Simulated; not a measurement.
# Charge state +1 of V_H in AlH3 (Fd-3m)

How does the lattice of AlH3 (Fd-3m) respond to V_H at charge +1, and which states lie at the filling edge? The model is a cell of 128 host atoms with 1 H taken out.

Program: an electronic-structure code. Level of theory: plane-wave PAW DFT, PBEsol; relaxation and single points of a defect supercell at fixed charge in a uniform background. Results are calculated unless marked as measured.

## Step 1: Starting point

The cell holds 127 atoms: 32 Al and 95 H. Cell: a = 12.758 Å, b = 12.758 Å, c = 12.758 Å, α = 60.0°, β = 60.0°, γ = 60.0°. It derives from AlH3 (space group Fd-3m). Nearest the centre at fractional (0.348, 0.348, 0.652): Al19 at 1.72 Å, Al20 at 1.72 Å, H13 at 2.36 Å, H15 at 2.36 Å, H31 at 2.36 Å, H29 at 2.36 Å, H22 at 2.51 Å, H24 at 2.51 Å. The cell carries charge +1.

Known beforehand: the electronic dielectric constant, 3.61, and the static one, 7.73, computed on the host (DFPT, PBEsol).

The cell's shortest repeat is 12.8 Å.

## Step 2: Relaxation, PBEsol

Each atom starts 0.03 Å or so off its site in a random direction: a symmetric start keeps its symmetry, and would miss off-centre moves and Jahn–Teller distortions. Forces are taken at the zone centre alone. The cell holds 1 electron fewer than the neutral one, with a uniform background that keeps it neutral on the whole.

File qp1.relax/input.yaml:

```yaml
crystal:
  lattice:
    - [0.0, 4.51051379, 4.51051379]
    - [4.51051379, 0.0, 4.51051379]
    - [4.51051379, 4.51051379, 0.0]
  atoms:
    - { symbol: Al, position: [0.125, 0.625, 0.625] }
    - { symbol: Al, position: [0.625, 0.125, 0.625] }
    - { symbol: Al, position: [0.625, 0.625, 0.125] }
    - { symbol: Al, position: [0.625, 0.625, 0.625] }
    - { symbol: H, position: [0.30329928, 0.30329928, 0.69670072] }
    - { symbol: H, position: [0.69670072, 0.69670072, 0.30329928] }
    - { symbol: H, position: [0.30329928, 0.69670072, 0.30329928] }
    - { symbol: H, position: [0.69670072, 0.30329928, 0.69670072] }
    - { symbol: H, position: [0.69670072, 0.30329928, 0.30329928] }
    - { symbol: H, position: [0.30329928, 0.69670072, 0.69670072] }
    - { symbol: H, position: [0.94670072, 0.94670072, 0.55329928] }
    - { symbol: H, position: [0.55329928, 0.55329928, 0.94670072] }
    - { symbol: H, position: [0.94670072, 0.55329928, 0.94670072] }
    - { symbol: H, position: [0.55329928, 0.94670072, 0.55329928] }
    - { symbol: H, position: [0.55329928, 0.94670072, 0.94670072] }
    - { symbol: H, position: [0.94670072, 0.55329928, 0.55329928] }
  supercell: [2, 2, 2]
  defects: [{ vacancy: 21 }]
total_charge: 1
basis:
  ecutwfc: 420
  xc_grid: 2
hamiltonian:
  xc: pbesol
kpoints:
  mp_grid: { grid: [1, 1, 1] }
scf:
  occupations: { method: fixed }
  max_iter: 60
output:
  forces: true
  charged_corrections: { epsilon: 3.61, static_epsilon: 7.73 }
relax:
  f_tol: 0.02
  max_steps: 80
  random_displacement: { amplitude: 0.03, seed: 9344 }
checkpoint:
  write: "../qp1.relax.run"
  compress: false
  write_wavefunctions: true
  write_every: 100000
```

The run is started by

```bash
dft run input.yaml --threads 4 --pin off --max-ram 6594MiB --backend cpu --events-out ev --progress --plain --runs-dir out
```

Numbers of over 12 decimals in the logs are rounded to 6 here.

Log:

```text
[... repeated set-up lines and file paths are left out, and long positions are rounded to six places ...]
Engine: dft, aarch64-unknown-linux-gnu
Pseudopotentials: kind: paw
Pseudopotential: Al, paw, valence charge 3, recommended cutoff 420 eV (normal), Al.paw
Pseudopotential: H, paw, valence charge 1, recommended cutoff 420 eV (normal), H.paw
Functional definition: PBEsol
  exchange = pbesol_x
  correlation = pbesol_c
Crystal: 127 atoms, lattice volume = 1468.243 Å³
Basis set: ecut = 420 eV, 28763 PW (Γ), exchange–correlation on 180×180×180 points (8 copies of the dense FFT grid, shifted against one another)
Bands: 222, of which v1, the nominal top of the filled ones, is band 95 counted from 1 (94 counted from 0)
Symmetry: 1 space group operations
k-points: 1
Non-local potential: Al, projectors of the file, l = 0: 2, l = 1: 2, l = 2: 1
Non-local potential: H, projectors of the file, l = 0: 2, l = 1: 1
PAW form: soft (Blöchl's): semilocal exchange-correlation on the pseudo side does not see the compensation charge
PAW frozen core: Al, regenerated for the run's functional, and the local potential with it (the file was generated under x = pbe(κ = 0.804, μ = 0.219515), c = pbe(β = 0.066725))
PAW one-centre angular grid: Al, 110 points (default); XC on 64 Gauss nodes
PAW one-centre angular grid: H, 110 points (default); XC on 64 Gauss nodes
Initial density: superposition of atomic densities (neutral atoms scaled as one to the charged cell's electrons: chi_scale 0, normalization atom), corrected by the library's trained network
Initial wavefunctions: pseudopotential atomic-orbital guess
Functional: x = pbesol(κ = 0.804, μ = 0.123457), c = pbesol(β = 0.046)
SCF iter   1: F=—  HF=-18270.232233 eV  |F-HF|=—  |Δ(HF+E_count)|=         —  Δρ=7.35e-3  dr2=1.28e0  ethr=1.77e-3  ⟨swp⟩=5.0  Hψ=722  notcnv=0  defer=120
preconditioner: auto → Resta (q_TF=auto, 1.940 Å⁻¹)  ε∞=2.5  [insulator: Δε(μ)=1.377 eV  Ē_g=10.867 eV  n_scr=168 (ndim 8)  ℏωp=13.4 eV  f_vac=0.152  ε∞_Penn≈2.5  vacuum switching on, ρ_ref=8.6e-3 e/Å³]
SCF iter   2: F=—  HF=-18269.916424 eV  |F-HF|=—  |Δ(HF+E_count)|=   3.16e-1  Δρ=3.55e-3  dr2=1.55e-1  ethr=6.75e-4  ⟨swp⟩=2.0  Hψ=234  notcnv=0  defer=121
SCF iter   3: F=—  HF=-18269.884296 eV  |F-HF|=—  |Δ(HF+E_count)|=   3.21e-2  Δρ=7.39e-4  dr2=1.31e-2  ethr=8.17e-5  ⟨swp⟩=2.0  Hψ=184  notcnv=0  defer=125
SCF iter   4: F=—  HF=-18269.882407 eV  |F-HF|=—  |Δ(HF+E_count)|=   1.89e-3  Δρ=1.78e-4  dr2=7.37e-4  ethr=6.87e-6  ⟨swp⟩=3.0  Hψ=144  notcnv=0  defer=125
SCF iter   5: F=—  HF=-18269.883435 eV  |F-HF|=—  |Δ(HF+E_count)|=   1.03e-3  Δρ=4.43e-5  dr2=8.17e-5  ethr=3.88e-7  ⟨swp⟩=2.0  Hψ=318  notcnv=0  defer=122
SCF iter   6: F=-18269.883455 eV  HF=-18269.883452 eV  |F-HF|=2.80e-6  |Δ(HF+E_count)|=   1.67e-5  Δρ=1.00e-5  dr2=2.25e-6  ethr=5.26e-9  ⟨swp⟩=4.0  Hψ=511  notcnv=0
SCF 1 converged in 6 iterations: F = -18269.883455 eV  dr2 = 2.25e-6
  greatest PAW one-centre occupation: 0.400 electrons in one spin orbital (limit 2), on the Al atom at site 18 (counted from 0), in its partial waves of l = 0
relax step   1: F+E_penalty+E_count = -18269.88345475 eV  Δ(F+E_penalty+E_count) = +0.000e0 eV  max|allowed force component| = 1.544e0 eV/Å  Δτ_max = 0.0000 Å  (6 SCF iters, dr2 threshold 1.00e-5 eV, accepted)
[... the SCF cycles and remarks between the steps are left out from here to the last step ...]
relax step   2: F+E_penalty+E_count = -18270.99178330 eV  Δ(F+E_penalty+E_count) = -1.108e0 eV  max|allowed force component| = 4.250e-1 eV/Å  Δτ_max = 0.1949 Å  (5 SCF iters, dr2 threshold 1.00e-4 eV, accepted)
relax step   3: F+E_penalty+E_count = -18271.07987553 eV  Δ(F+E_penalty+E_count) = -8.809e-2 eV  max|allowed force component| = 3.017e-1 eV/Å  Δτ_max = 0.2000 Å  (5 SCF iters, dr2 threshold 1.13e-5 eV, accepted)
relax step   4: F+E_penalty+E_count = -18271.15512162 eV  Δ(F+E_penalty+E_count) = -7.525e-2 eV  max|allowed force component| = 1.018e-1 eV/Å  Δτ_max = 0.1551 Å  (5 SCF iters, dr2 threshold 6.90e-6 eV, accepted)
relax step   5: F+E_penalty+E_count = -18271.16814032 eV  Δ(F+E_penalty+E_count) = -1.302e-2 eV  max|allowed force component| = 2.289e-2 eV/Å  Δτ_max = 0.0430 Å  (5 SCF iters, dr2 threshold 1.18e-6 eV, accepted)
relax step   6: F+E_penalty+E_count = -18271.17009099 eV  Δ(F+E_penalty+E_count) = -1.951e-3 eV  max|allowed force component| = 2.301e-2 eV/Å  Δτ_max = 0.0422 Å  (5 SCF iters, accepted)
relax step   7: F+E_penalty+E_count = -18271.17117838 eV  Δ(F+E_penalty+E_count) = -1.087e-3 eV  max|allowed force component| = 1.301e-2 eV/Å  Δτ_max = 0.0106 Å  (5 SCF iters, accepted)
relax step   8: F+E_penalty+E_count = -18271.17307964 eV  Δ(F+E_penalty+E_count) = -1.901e-3 eV  max|allowed force component| = 2.854e-2 eV/Å  Δτ_max = 0.0247 Å  (5 SCF iters, accepted)
relax step   9: F+E_penalty+E_count = -18271.17882958 eV  Δ(F+E_penalty+E_count) = -5.750e-3 eV  max|allowed force component| = 2.096e-1 eV/Å  Δτ_max = 0.1952 Å  (7 SCF iters, accepted)
relax step  10: F+E_penalty+E_count = -18271.19002249 eV  Δ(F+E_penalty+E_count) = -1.119e-2 eV  max|allowed force component| = 1.573e-1 eV/Å  Δτ_max = 0.0413 Å  (4 SCF iters, dr2 threshold 4.39e-5 eV, accepted)
relax step  11: F+E_penalty+E_count = -18271.23957768 eV  Δ(F+E_penalty+E_count) = -4.956e-2 eV  max|allowed force component| = 1.035e-1 eV/Å  Δτ_max = 0.2000 Å  (5 SCF iters, dr2 threshold 1.39e-5 eV, accepted)
relax step  12: F+E_penalty+E_count = -18271.25373447 eV  Δ(F+E_penalty+E_count) = -1.416e-2 eV  max|allowed force component| = 9.744e-2 eV/Å  Δτ_max = 0.1902 Å  (5 SCF iters, dr2 threshold 4.64e-6 eV, accepted)
relax step  13: F+E_penalty+E_count = -18271.26165804 eV  Δ(F+E_penalty+E_count) = -7.924e-3 eV  max|allowed force component| = 2.467e-2 eV/Å  Δτ_max = 0.0527 Å  (5 SCF iters, dr2 threshold 4.11e-6 eV, accepted)
SCF iter   1: F=—  HF=-18271.261862 eV  |F-HF|=—  |Δ(HF+E_count)|=         —  Δρ=4.08e-4  dr2=1.71e-3  ethr=9.50e-6  ⟨swp⟩=5.0  Hψ=379  notcnv=0  defer=125
SCF iter   2: F=—  HF=-18271.261538 eV  |F-HF|=—  |Δ(HF+E_count)|=   3.24e-4  Δρ=2.06e-4  dr2=4.39e-4  ethr=8.99e-7  ⟨swp⟩=1.0  Hψ=230  notcnv=0  defer=121
SCF iter   3: F=—  HF=-18271.261425 eV  |F-HF|=—  |Δ(HF+E_count)|=   1.13e-4  Δρ=9.17e-6  dr2=1.55e-6  ethr=2.31e-7  ⟨swp⟩=3.0  Hψ=178  notcnv=0  defer=120
SCF iter   4: F=—  HF=-18271.261942 eV  |F-HF|=—  |Δ(HF+E_count)|=   5.17e-4  Δρ=2.65e-6  dr2=2.08e-7  ethr=5.26e-11  ⟨swp⟩=5.0  Hψ=606  notcnv=0
SCF iter   5: F=-18271.261942 eV  HF=-18271.261942 eV  |F-HF|=6.36e-9  |Δ(HF+E_count)|=   1.62e-7  Δρ=6.74e-7  dr2=1.62e-8  ethr=5.26e-11  ⟨swp⟩=4.0  Hψ=496  notcnv=0
SCF 14 converged in 5 iterations: F = -18271.261942 eV  dr2 = 1.62e-8
relax step  14: F+E_penalty+E_count = -18271.26194183 eV  Δ(F+E_penalty+E_count) = -2.838e-4 eV  max|allowed force component| = 1.281e-2 eV/Å  Δτ_max = 0.0111 Å  (5 SCF iters, accepted)
NSCF: frozen V_eff on 1 k-points
the band table was solved once a step of the walk had ended and its energy, with any forces and stress, was formed, with the checks that follow a solve (1533 applications of the Hamiltonian). They found nothing against the state; [...]
SCF converged after 5 iterations
Free energy (F): -18271.261942 eV
Harris-Foulkes:  -18271.261942 eV  (|F-HF|=6.36e-9)
Internal energy: -18271.261942 eV  (E = F + TS)
E sigma→0 (E₀):  -18271.261942 eV
Fermi energy:    -0.134838 eV
--- Per-component energies (eV) ---
  E_band       = -768.222239
  E_kinetic    = 2068.450213
  E_local      = -3187.762556  (includes V_loc(G=0)·N_el)
  E_nonlocal   = 449.612966
  E_hartree    = 1047.632499
  E_xc         = -2094.249172
  E_vxc        = -2019.011197  (∫ρ·V_xc dr)
  E_paw        = -14597.527772  (= ΣΔE_a)
  E_vpaw       = -174.658192  (= ΣTr[D̂ρ^β])
  E_aug_tail   = -0.118287  (compensation charges beyond the density's cutoff)
  E_ewald      = -1957.912282
  E_core_change = 0.612449  (= ΣΔE_core)
  E_smearing   = -0.000000  (= −TS)
  E_closure    = -0.000000  (closes the sum)
  E_deformation_potential = 7.432745  (in the stress; not in F)
  Σ components = -18271.261942   (vs F -18271.261942, Δ=0.00e0)
--- Forces (eV/Å), atoms counted from 1 ---
  atom   1  Al    -0.00127109    -0.00139359    -0.00020358
  atom   2  Al     0.00197759     0.00171135    -0.00051702
  [... 10 atoms left out ...]
  atom  13  H     -0.00477578    -0.00133733     0.00574947
  [... 1 atom left out ...]
  atom  15  H      0.00243249    -0.00273533     0.00282323
  [... 3 atoms left out ...]
  atom  19  Al     0.00377884     0.01095906     0.01189307
  atom  20  Al    -0.00319407    -0.01091375     0.01217557
  [... 1 atom left out ...]
  atom  22  H      0.00462712     0.00265835    -0.00568040
  atom  23  H     -0.00546924    -0.00348285    -0.00523513
  atom  24  H      0.00590015     0.00068679    -0.00396684
  atom  25  H     -0.00378609     0.00064444    -0.00141392
  [... 3 atoms left out ...]
  atom  29  H      0.00553143     0.00133172     0.00494627
  [... 1 atom left out ...]
  atom  31  H     -0.00279961     0.00318429     0.00283396
  [... 96 atoms left out ...]
  max |Σ_I F_I| component: 1.10e-4 eV/Å
--- Charged-cell corrections in eV (Makov–Payne, q = +1.000 e, ε = 7.730) ---
  F (periodic)     = -18271.261942  (uncorrected; the corrections below are reported, never added to it)
  E_corr1          = +0.236691  (monopole, q²α_M/2εL)
  F Makov-Payne    = -18271.025250  (F + E_corr1; no measured alignment; for a localised charge, not one spread in a band: unchecked)
  no potential alignment in this run, which stands beside a crystal: run the host's input off dft write-host-input, and read the two finished runs by dft place-levels (neither reads a slab, a wire or a sheet, whose cell leaves a vacuum)
--- Band table (eV) ---
  k-point 0: bands = ["-9.1552", "-8.5858", "-8.5689", "-8.5218", [... 214 left out ...] "10.3597", "10.4956", "10.5206", "10.5267"]
--- Relaxed structure (14 steps of the walk, 14 accepted, 0 SCFs on fresh bases) ---
  F+E_penalty+E_count = -18271.26194183 eV   max|allowed force component| = 1.281e-2 eV/Å
  atoms:
    - { symbol: Al, position: [0.061184, 0.312871, 0.317503] }
    - { symbol: Al, position: [0.312467, 0.061598, 0.308488] }
    [... 10 atoms left out ...]
    - { symbol: H, position: [0.469655, 0.276132, 0.472020] }
    [... 1 atom left out ...]
    - { symbol: H, position: [0.281443, 0.466089, 0.486891] }
    [... 3 atoms left out ...]
    - { symbol: Al, position: [0.306056, 0.307580, 0.549485] }
    - { symbol: Al, position: [0.307168, 0.306445, 0.836947] }
    [... 1 atom left out ...]
    - { symbol: H, position: [0.145637, 0.338319, 0.637932] }
    - { symbol: H, position: [0.337865, 0.146015, 0.878296] }
    - { symbol: H, position: [0.351541, 0.188024, 0.674921] }
    - { symbol: H, position: [0.187556, 0.351863, 0.785691] }
    [... 3 atoms left out ...]
    - { symbol: H, position: [0.275774, 0.470050, 0.782173] }
    [... 1 atom left out ...]
    - { symbol: H, position: [0.465672, 0.281840, 0.765641] }
    [... 96 atoms left out ...]
```

Run time: 64 s. Hardware: 4 threads of Arm Neoverse V2, shared host; peak memory 1.4 GiB; 4 min of CPU time.

Relaxation path:

| step | energy less that of the first step (eV) | largest force component (eV/Å) |
| --- | --- | --- |
| 1 | 0.0000 | 1.5438 |
| 2 | -1.1083 | 0.4250 |
| 3 | -1.1964 | 0.3017 |
| 4 | -1.2717 | 0.1018 |
| 5 | -1.2847 | 0.0229 |
| 6 | -1.2866 | 0.0230 |
| 7 | -1.2877 | 0.0130 |
| 8 | -1.2896 | 0.0285 |
| 9 | -1.2954 | 0.2096 |
| 10 | -1.3066 | 0.1573 |
| 11 | -1.3561 | 0.1035 |
| 12 | -1.3703 | 0.0974 |
| 13 | -1.3782 | 0.0247 |
| 14 | -1.3785 | 0.0128 |

The atoms that moved most (Å, from the sites as typed, ahead of the random displacement, the mean shift of all atoms taken out):

| atom | dx | dy | dz | length |
| --- | --- | --- | --- | --- |
| H24 | 0.536 | 0.240 | 0.355 | 0.687 |
| H25 | -0.536 | -0.240 | 0.354 | 0.685 |
| H12 | -0.266 | 0.116 | -0.164 | 0.333 |
| H27 | 0.266 | -0.116 | -0.163 | 0.333 |
| H23 | 0.217 | 0.177 | -0.147 | 0.316 |
| H22 | -0.216 | -0.176 | -0.146 | 0.315 |
| Al20 | 0.164 | 0.174 | -0.104 | 0.261 |
| Al19 | -0.164 | -0.174 | -0.104 | 0.261 |

The largest force component ends at 0.0128 eV/Å, within the tolerance of 0.02 eV/Å. The energy fell by 1.38 eV, counted from the randomly displaced start.

Neighbours of the ideal centre at the end:

| atom | distance (Å) |
| --- | --- |
| H24 | 1.896 |
| H25 | 1.900 |
| Al19 | 1.980 |
| Al20 | 1.981 |
| H31 | 2.179 |
| H15 | 2.181 |
| H13 | 2.374 |
| H29 | 2.376 |

[end of part 1 of 2]

[Logs are printed without paths, hosts, clocks, repeated set-up lines and the standing remarks that a program may print on its own settings, such as how far it seeks lower states.]

[Hosts, paths, dates, database ids (printed as entryN), source tags and the programs' standing remarks are cut or masked in the printed files.]

[A defect's name tells the site on which it was built; relaxed atoms can leave that site.]

[For some hosts the program warned that the k-mesh of the response run may be too coarse for force constants and the static dielectric constant; such warnings are not shown here.]
